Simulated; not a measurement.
# MgCo3C: exchange against strain, a fit and a prediction

How does one exchange coupling of MgCo3C follow strain? One row of the series is withheld as a test of the fit.

Calculated with an electronic-structure code; PBEsol; plane-wave spin-polarised DFT, collinear, PAW, exchange couplings from one run's states; PAW set soft_1.

In doubt: couplings from runs with rigid moments are approximate, which bears on exchange couplings and what follows from them.

## Step 1: Set-up

The structure is cubic, space group Pm-3m (No. 221). Conventional cell: a = 3.762 Å, b = 3.762 Å, c = 3.762 Å, α = 90.00°, β = 90.00°, γ = 90.00°. Nearest to Mg lie 12 Co at 2.66 Å. Nearest to Co lie 2 C at 1.88 Å and 8 Co at 2.66 Å and 4 Mg at 2.66 Å. C has 6 Co at 1.88 Å nearest. Farther neighbours are not listed.

## Step 2: The reference run

Contents of input.yaml:

```yaml
crystal:
  lattice:
    - [3.76239029, 0.0, 0.0]
    - [0.0, 3.76239029, 0.0]
    - [0.0, 0.0, 3.76239029]
  atoms:
    - { symbol: Mg, position: [0.0, 0.0, 0.0] }
    - { symbol: Co, position: [0.0, 0.5, 0.5], spin: 0.3 }
    - { symbol: Co, position: [0.5, 0.0, 0.5], spin: 0.3 }
    - { symbol: Co, position: [0.5, 0.5, 0.0], spin: 0.3 }
    - { symbol: C, position: [0.5, 0.5, 0.5] }
magnetization:
  spin_polarized: true
kpoints:
  mp_grid: { grid: [10, 10, 10] }
  band_path:
    path:
      - [0.0, 0.0, 0.0]
      - [0.0, 0.5, 0.0]
      - [0.5, 0.5, 0.0]
      - [0.0, 0.0, 0.0]
      - [0.5, 0.5, 0.5]
      - [0.0, 0.5, 0.0]
      - [0.5, 0.5, 0.5]
    npoints: 11
hamiltonian:
  xc: pbesol
  pseudopotentials: { kind: paw, paw: { folder: soft_1 }, xc_functional: pbe }
scf:
  occupations: { method: fermi_dirac, width: 0.1 }
  lower_state_search: "off"
output:
  write_bands: true
  eigenstates:
    nscf_kmesh: { grid: [10, 10, 10] }
    top_band: c66
    exchange_couplings: { magnetic: [{ species: Co }], moments: rigid }
checkpoint:
  read: ground.run
```

On the command line:

```bash
$ dft run input.yaml --threads 4 --pin off --max-ram 8192MiB --backend cpu --events-out ev --progress --plain --runs-dir out
```

Numbers of over 12 decimals in the logs are rounded to 6 here.

The log of the run:

```text
[...]
k-point 0 ↑: bands = [... 29 lower, 14.1288, 14.1288, 14.8566, 14.8566, 14.8566, 15.0458, 19.3543, 20.6519, ... 3 higher]
  k-point 1 ↑: bands = [... 29 lower, 14.1331, 14.1331, 14.8567, 14.9219, 14.9219, 15.0044, 19.4016, 20.0641, ... 3 higher]
  k-point 2 ↑: bands = [... 29 lower, 14.1355, 14.1355, 14.8569, 14.8829, 15.1130, 15.1130, 19.5301, 19.6448, ... 3 higher]
  k-point 55 ↓: bands = [... 29 lower, 14.2124, 14.7408, 14.7408, 15.3001, 15.3001, 15.3001, 17.3038, 17.3038, ... 3 higher]
[key lines of the parts left out:]
SCF converged after 3 iterations
Magnetization: 0.8635 μB (32.9318 up, 32.0682 down)
Free energy (F): -17438.289241 eV
Fermi energy:    15.008077 eV
```

Elapsed: 24 s, on 4 threads of Arm Neoverse V1, shared host; peak memory 0.59 GiB.

The state is ferromagnetic, the couplings are taken by the formula for rigid moments, and E = −Σ J_ij e_i·e_j over ordered pairs of unit vectors. The series follows the Co–Co pairs at 2.66 Å that are the strongest in this run. The other runs scale the cell and the atoms with it by 1 + ε, without relaxing, and converge the same order anew.

## Step 3: The series

| strain ε (%) | J (meV) | mean-field temperature (K) | largest moment (μB) | cheapest rotation on the mesh | gap |
| --- | --- | --- | --- | --- | --- |
| -2 | 0.5561 | 35.0 | 0.23 | not negative | none |
| -1 | 0.7536 | 44.9 | 0.27 | not negative | none |
| 0 | 0.9138 | 51.0 | 0.31 | not negative | none |
| +1 | 1.049 | 54.1 | 0.34 | not negative | none |
| +2 | ? | ? | ? | ? | ? |
| +4 | 1.461 | 57.8 | 0.45 | negative | none |

Not in the table, since the run failed, left the order or spin state, lacked empty bands or strained the cell another way: isotropic strain -4 % (J = 0.00207 meV, largest moment 0.0134 μB). The cheapest rotation is the lowest energy of a small turn of the moments; a negative one marks a state that is not the lowest by its couplings. Wanted: J at strain ε = +2 %.

## Step 4: The fit

J is a net of several terms, and no law is assured; as a first guess try a power of the distance, |J| ∝ d^(−n), a straight line of ln|J| against ln(1 + ε): ln|J| = a + b ln(1 + ε), with n = −b.

| x = ln(1 + ε) | y = ln\|J\| | x − x̄ | y − ȳ | fit |
| --- | --- | --- | --- | --- |
| -0.02020 | -0.5868 | -0.0240 | -0.480 | -0.4772 |
| -0.01005 | -0.2829 | -0.0138 | -0.176 | -0.3203 |
| 0 | -0.09014 | -0.00378 | 0.0164 | -0.1650 |
| 0.009950 | 0.04784 | 0.00617 | 0.154 | -0.01129 |
| 0.03922 | 0.3791 | 0.0354 | 0.486 | 0.4410 |

With x̄ = 0.003784 and ȳ = -0.1066, least squares gives b = Σ(x − x̄)(y − ȳ)/Σ(x − x̄)² = 15.45 and a = ȳ − b x̄ = -0.1650. At x = 0.01980 the line gives y = 0.1409, so J = 1.15 meV.

## Step 5: Summary of results

```json
{
  "J predicted by the fit": "1.15 meV",
  "J of the withheld run": "1.17 meV",
  "mean-field temperature of the withheld run": "54.6 K",
  "largest moment of the withheld run": "0.371 μB",
  "its cheapest rotation and gap": "not negative, none"
}
```

The fit predicts 1.15 meV, and the withheld run gave 1.17 meV: a miss of 1.8 %. The line holds the rows used within 12 % of J, so the simple law is only rough over this range. No exponent is read from so poor a fit. In 2 of the 6 runs the program gave no Tyablikov temperature (unstable interpolation and state not lowest). Where the cheapest rotation is negative the state is not the lowest by its own couplings, or nearly so, and the mean-field temperature can be that of another order; the fit is made on J alone. At constrained moments the reference run gives 1.01 meV for these pairs.

Caveats: Computed site moments are counted inside spheres whose size follows the cell. Couplings at rigid moments can miss size and sign. Atoms were strained with the cell and not relaxed. Temperatures are mean-field values for classical spins, which lie above the model's own transition. Against total energies, removing the moments altogether costs 2.2 meV a magnetic atom in free energy at this smearing and 6.4 meV at zero width, no more than the order of the 6.6 meV that disordering costs in the model, so a model of fixed moments is doubtful. The cell is a computed entry of a database, at its computed volume; whether it is the phase that this substance takes at low temperature was not checked, so the results belong to this structure alone. Left out of this account: 1 Monte Carlo run that failed a check (kept pairs that miss the full mean field or do not join the spins in all directions, a cold end out of equilibrium, or a doubtful anisotropy). The program's own search for lower states was off in the run that this rests on.

[Logs and program files are shortened in this print: banners, set-up blocks, solver, clock and traceback lines can be left out without a mark of their own.]

[Logs are printed without paths, hosts, clocks, repeated set-up lines and the standing remarks that a program may print on its own settings, such as how far it seeks lower states.]

[Hosts, paths, dates, database ids (printed as entryN), source tags and the programs' standing remarks are cut or masked in the printed files.]

[Where a cell is said to come from a database of computed structures, the database is the Materials Project.]
